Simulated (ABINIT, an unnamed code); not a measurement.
# Bi2O3 (R-3c): G0W0 with ABINIT, start to end

Wanted: ground state, empty states, screening and self-energy for Bi2O3 (R-3c).

Program: ABINIT 10.8.3. Level of theory: PBEsol and many-body steps on it, plane waves. Results are calculated unless marked as measured.

Most raw output is cut from this account.

### 1. Set-up

Symmetry: R-3c, No. 167, trigonal system. The conventional cell has a = 6.336 Å, b = 6.336 Å, c = 13.853 Å, α = 90.00°, β = 90.00°, γ = 120.00°. Nearest to Bi lie 6 O at 2.26 to 2.51 Å. O has 4 Bi at 2.26 to 2.51 Å nearest. Farther neighbours and most contacts between anions are not listed.

The cell and positions are those that the Materials Project relaxed with its own functionals (PBE, PBE+U or r2SCAN), kept fixed. Spin-orbit coupling is left out unless a step names it.

### 2. Ground state

This step: ABINIT 10.8.3; DFT, PBEsol, plane waves, norm-conserving pseudopotentials.

The ground-state density comes first.

run.abi reads:

```
acell 3*1.0 Angstrom
rprim 
  3.168184929186 1.829152421708 4.617593938700
  -3.168184929186 1.829152421708 4.617593938700
  0.000000000000 -3.658304843416 4.617593938700
ntypat 2
znucl 83 8
natom 10
typat 1 1 1 1 2 2 2 2 2 2
xred 
  0.865141990000 0.865141990000 0.865141990000
  0.634858010000 0.634858010000 0.634858010000
  0.365141990000 0.365141990000 0.365141990000
  0.134858010000 0.134858010000 0.134858010000
  0.502239760000 0.997760240000 0.250000000000
  0.250000000000 0.502239760000 0.997760240000
  0.997760240000 0.250000000000 0.502239760000
  0.002239760000 0.750000000000 0.497760240000
  0.750000000000 0.497760240000 0.002239760000
  0.497760240000 0.002239760000 0.750000000000
pp_dirpath "pseudos"
pseudos "Bi.upf, O.upf"
ecut 42
ngkpt 4 4 4
nshiftk 1
shiftk 0 0 0
kptopt 1
chksymbreak 0
nband 73
occopt 1
tolvrs 1e-10
nstep 60
prtwf 0
optforces 0
optstress 0
indata_prefix "in"
outdata_prefix "out"
tmpdata_prefix "tmp"
```

Command:

```console
OMP_NUM_THREADS=1 mpirun -n 8 abinit run.abi > log
```

Elapsed: 2.5 min, on 8 MPI ranks of Arm Neoverse V2, shared host; peak memory 1.5 GiB; 20 min of CPU time.

This step gave:

```yaml
total_energy: -27950.2450 eV
gap: 2.237 eV
k_of_the_valence_top: 0, 0, 0
k_of_the_conduction_bottom: -0.25, 0.5, 0.25
least_direct_gap: 2.762 eV
```

The gap is indirect, with the least direct gap 0.52 eV higher.

### 3. Bands along the symmetry lines

The cheap functional maps the bands first; the places of the edges decide which points the dearer methods must see.

run.abi: that of step 2 with these lines changed.

```diff
@@ -23,14 +23,45 @@
 ecut 42
-ngkpt 4 4 4
-nshiftk 1
-shiftk 0 0 0
-kptopt 1
-chksymbreak 0
-nband 73
-occopt 1
-tolvrs 1e-10
-nstep 60
+iscf -2
+irdden 1
+kptopt 0
+nkpt 31
+kpt 
+  0.00000000 0.00000000 0.00000000
+  0.12500000 0.12500000 0.12500000
+  0.25000000 0.25000000 0.25000000
+  0.37500000 0.37500000 0.37500000
+  0.50000000 0.50000000 0.50000000
+  0.55718060 0.44281940 0.50000000
+  0.61436121 0.38563879 0.50000000
+  0.67154181 0.32845819 0.50000000
+  0.72872241 0.27127759 0.50000000
+  0.50000000 -0.27127759 0.27127759
+  0.50000000 -0.20345819 0.20345819
+  0.50000000 -0.13563880 0.13563880
+  0.50000000 -0.06781940 0.06781940
+  0.50000000 0.00000000 0.00000000
+  0.37500000 0.00000000 0.00000000
+  0.25000000 0.00000000 0.00000000
+  0.12500000 0.00000000 0.00000000
+  0.00000000 0.00000000 0.00000000
+  0.09640970 -0.09640970 0.00000000
+  0.19281940 -0.19281940 0.00000000
+  0.28922910 -0.28922910 0.00000000
+  0.38563880 -0.38563880 -0.00000000
+  0.61436120 0.00000000 0.38563880
+  0.58577090 0.00000000 0.41422910
+  0.55718060 0.00000000 0.44281940
+  0.52859030 0.00000000 0.47140970
+  0.50000000 0.00000000 0.50000000
+  0.37500000 0.00000000 0.37500000
+  0.25000000 0.00000000 0.25000000
+  0.12500000 0.00000000 0.12500000
+  0.00000000 0.00000000 0.00000000
+istwfk *1
+nband 71
+nbdbuf 2
+tolwfr 1e-08
+nstep 40
 prtwf 0
-optforces 0
-optstress 0
+prtvol 0
 indata_prefix "in"
```

It took 2.5 min on 8 MPI ranks; peak memory 1.4 GiB; 20 min of CPU time.

Numbers from this step:

- gap: 2.192 eV
- k of the valence top: 0, 0, 0
- k of the conduction bottom: 0.3856, -0.3856, 0
- least direct gap: 2.762 eV

The gap is 2.192 eV, −0.045 eV from the run before at this level.

The electronic bands at the labelled points (eV, zero at the top of the highest filled band):

```
     point  band 61  band 62  band 63  band 64  band 65  band 66  band 67  band 68
         Γ    -1.63    -1.57    -0.49     0.00     3.37     3.37     4.17     4.17
   halfway    -1.71    -1.29    -0.42    -0.09     3.30     3.49     3.49     3.67
         T    -1.44    -1.44    -0.29    -0.29     2.47     2.47     3.86     3.86
   halfway    -1.04    -1.04    -0.48    -0.48     2.46     2.46     3.47     3.47
        H2    -0.88    -0.88    -0.72    -0.72     2.27     2.27     3.43     3.43
jump to H0    -0.88    -0.88    -0.72    -0.72     2.27     2.27     3.43     3.43
   halfway    -0.98    -0.98    -0.87    -0.87     2.35     2.35     3.62     3.62
         L    -1.15    -1.15    -0.70    -0.70     2.77     2.77     3.42     3.42
   halfway    -1.60    -0.97    -0.71    -0.34     3.08     3.17     3.87     4.15
         Γ    -1.63    -1.57    -0.49     0.00     3.37     3.37     4.17     4.17
   halfway    -1.39    -0.98    -0.68    -0.52     2.63     3.27     3.83     3.90
        S0    -1.37    -0.97    -0.72    -0.69     2.19     2.44     2.89     4.19
jump to S2    -1.37    -0.97    -0.72    -0.69     2.19     2.44     2.89     4.19
   halfway    -1.56    -1.12    -0.53    -0.50     2.31     2.57     2.64     3.98
         F    -1.55    -1.22    -0.47    -0.40     2.38     2.55     2.66     3.82
   halfway    -1.32    -0.92    -0.64    -0.33     2.81     3.28     3.56     4.16
         Γ    -1.63    -1.57    -0.49     0.00     3.37     3.37     4.17     4.17
```

### 4. Empty states on the mesh, 2×2×2 mesh, 470 bands

The sums over transitions need many empty states on a uniform mesh; this step solves for them.

run.abi reads:

```
acell 3*1.0 Angstrom
rprim 
  3.168184929186 1.829152421708 4.617593938700
  -3.168184929186 1.829152421708 4.617593938700
  0.000000000000 -3.658304843416 4.617593938700
ntypat 2
znucl 83 8
natom 10
typat 1 1 1 1 2 2 2 2 2 2
xred 
  0.865141990000 0.865141990000 0.865141990000
  0.634858010000 0.634858010000 0.634858010000
  0.365141990000 0.365141990000 0.365141990000
  0.134858010000 0.134858010000 0.134858010000
  0.502239760000 0.997760240000 0.250000000000
  0.250000000000 0.502239760000 0.997760240000
  0.997760240000 0.250000000000 0.502239760000
  0.002239760000 0.750000000000 0.497760240000
  0.750000000000 0.497760240000 0.002239760000
  0.497760240000 0.002239760000 0.750000000000
pp_dirpath "pseudos"
pseudos "Bi.upf, O.upf"
ecut 42
ngkpt 2 2 2
nshiftk 1
shiftk 0 0 0
kptopt 1
chksymbreak 0
iscf -2
irdden 1
istwfk *1
nband 470
nbdbuf 42
tolwfr 1e-09
nstep 60
prtvol 0
indata_prefix "in"
outdata_prefix "out"
tmpdata_prefix "tmp"
```

The job ended after 7.7 min (8 MPI ranks; peak memory 1.5 GiB; 62 min of CPU time).

Numbers from this step:

```yaml
gap: 2.379 eV
k_of_the_valence_top: 0, 0, 0
k_of_the_conduction_bottom: 0.5, 0.5, 0
least_direct_gap: 2.762 eV
k_points_computed: 4
lowest_point_of_the_top_converged_band_above_the_valence_top: 89.6768 eV
```

On this mesh the gap is 2.379 eV. The earlier step found 2.237 eV, so this mesh misses an edge.

### 5. Screening, 2×2×2 mesh, 428 bands, screening to 217.7 eV

The RPA dielectric matrix is built and inverted for each q.

This step: RPA screening on PBEsol, plane waves, norm-conserving pseudopotentials.

run.abi: that of step 4 with these lines changed.

```diff
@@ -28,10 +28,11 @@
 chksymbreak 0
-iscf -2
-irdden 1
 istwfk *1
-nband 470
-nbdbuf 42
-tolwfr 1e-09
-nstep 60
-prtvol 0
+occopt 1
+irdwfk 1
+optdriver 3
+nband 428
+ecuteps 8
+inclvkb 2
+awtr 1
+symchi 1
 indata_prefix "in"
```

Run time: 6.6 min. Hardware: 8 MPI ranks; peak memory 8.9 GiB.

Numbers from this step:

| Property | Result |
| --- | --- |
| ε∞ with local fields, on this mesh, along the program's q direction | 6.894 |
| the same without local fields | 7.887 |
| plasma frequency | 33.16 eV |
| plane waves in the screening matrix | 1127 |

Local fields lower ε∞ by 13 %. On a Γ-centred mesh this coarse the value itself is usually too large, while a short band sum pulls it down.

### 6. Self-energy, 2×2×2 mesh, 428 bands, screening to 217.7 eV

The self-energy is evaluated for the states that the input lists, and the levels follow from it, in one-shot runs by the linearised quasiparticle equation.

This step: G0W0 on PBEsol, plane waves, norm-conserving pseudopotentials.

run.abi: that of step 5 with these lines changed.

```diff
@@ -31,8 +31,19 @@
 irdwfk 1
-optdriver 3
+optdriver 4
 nband 428
+gwcalctyp 0
+ecutsigx 42
+symsigma 1
+nkptgw 3
+kptgw 
+  0.0000000000 0.0000000000 0.0000000000
+  0.5000000000 0.5000000000 0.0000000000
+  0.5000000000 0.5000000000 0.5000000000
+bdgw 
+  63 66
+  63 66
+  63 66
 ecuteps 8
-inclvkb 2
-awtr 1
-symchi 1
+irdscr 1
+ppmodel 1
 indata_prefix "in"
```

It took 2.5 min on 8 MPI ranks; peak memory 7.2 GiB; 20 min of CPU time.

This step gave:

```yaml
g0w0_gap_on_the_points_computed: 2.938 eV
starting_gap_on_the_mesh: 2.379 eV
k_of_the_valence_top: 0, 0, 0
k_of_the_conduction_bottom: 0.5, 0.5, 0
z_at_the_valence_top: 0.775
z_at_the_conduction_bottom: 0.825
least_direct_g0w0_gap_on_the_computed_points: 3.365 eV
```

The gap on the mesh goes from 2.38 eV to 2.94 eV, a correction of +0.56 eV. The start differs from the 2.24 eV found before because the two sample other k points.

Limits: finite bands, cutoff and mesh; no spin-orbit coupling; coarse k mesh. v1 is the top filled band, c1 the lowest empty one. Levels before and after the correction, in eV, zero at the valence-band top of each column:

```
           conduction bottom  valence top
Kohn-Sham               2.38         0.00
     G0W0               2.94         0.00
```

```
                    level  energy (eV)
Kohn-Sham            Γ v2       -0.494
Kohn-Sham            Γ v1        0.000
Kohn-Sham         Γ c1-c2        3.367
Kohn-Sham  (0.5 0.5 0) v2       -0.466
Kohn-Sham  (0.5 0.5 0) v1       -0.404
Kohn-Sham  (0.5 0.5 0) c1        2.379
Kohn-Sham  (0.5 0.5 0) c2        2.549
     G0W0            Γ v2       -0.570
     G0W0            Γ v1        0.000
     G0W0         Γ c1-c2        4.032
     G0W0  (0.5 0.5 0) v2       -0.524
     G0W0  (0.5 0.5 0) v1       -0.427
     G0W0  (0.5 0.5 0) c1        2.938
     G0W0  (0.5 0.5 0) c2        3.151
```

### 7. Where the time went

Times are wall times on 8 MPI ranks of Arm Neoverse V2, shared host, good to a factor of about two.

```
                          step     time  share  memory (GiB)
                  ground state  2.5 min   11 %           1.5
bands along the symmetry lines  2.5 min   11 %           1.4
      empty states on the mesh  7.7 min   35 %           1.5
                     screening  6.6 min   30 %           8.9
                   self-energy  2.5 min   11 %           7.2
```

### 8. Results

| Property | Result |
| --- | --- |
| PBEsol gap | 2.19 eV, indirect |
| G0W0 gap on the mesh | 2.94 eV |
| G0W0 gap over the zone (rigid shift) | 2.75 eV |
| GW settings | 2×2×2 mesh, 428 bands, screening to 217.7 eV, Godby-Needs plasmon pole |
| known limits | not at the basis limit; no spin-orbit coupling; coarse k mesh |

G0W0 moves the gap on the mesh from 2.38 eV to 2.94 eV (+0.56 eV), with Z of 0.78 and 0.82 at the edges. The mesh misses the band edges by 0.19 eV in all; a rigid shift gives 2.75 eV for the zone. Local fields lower the RPA ε∞ on this mesh from 7.89 to 6.89; a Γ-centred mesh this coarse tends to raise both, most where the direct gap is narrow, while a short band sum lowers them. Only 3 of the mesh's irreducible points were corrected, so a valley elsewhere could overtake. Bands and cutoff are finite, so the gap is not at the basis limit. The miss can reach some tenths of an eV and take either sign; the mesh is an error of its own. In the G0W0 run levels were corrected at 3 k points alone, so a gap called «on the mesh» is the least over those, and an edge elsewhere would be missed. A denser mesh or path gives a starting gap of 2.19 eV: the GW mesh misses a band edge, so its gaps are not the fundamental one. The 2×2×2 mesh is coarse for this cell, which bears on the long-range parts of exchange and screening. Where an edge is built on 6p states of lead, bismuth or thallium, scalar-relativistic gaps usually stand too wide, by a few tenths to over one eV. The many-body steps are scalar-relativistic: spin-orbit coupling is not in them.

[Paths, hosts, dates, memory and timing lines, banners, echoed tables and standing remarks are left out of the program output.]

[Logs are printed without paths, hosts, clocks, repeated set-up lines and the standing remarks that a program may print on its own settings, such as how far it seeks lower states.]

[Runs of the session that timed out or met a known fault of the program may be left out.]

[Hosts, paths, dates, database ids (printed as entryN), source tags and the programs' standing remarks are cut or masked in the printed files.]

[G0W0 gaps are taken among the corrected bands and points alone; a level outside them can change the order at an edge.]

[Where the unnamed code stands beside ABINIT at settings called matched, ABINIT's density can come from a denser mesh and the files from another edition; pairs whose starting gaps differed by over 0.03 eV were left out, so agreement reads better than it is.]
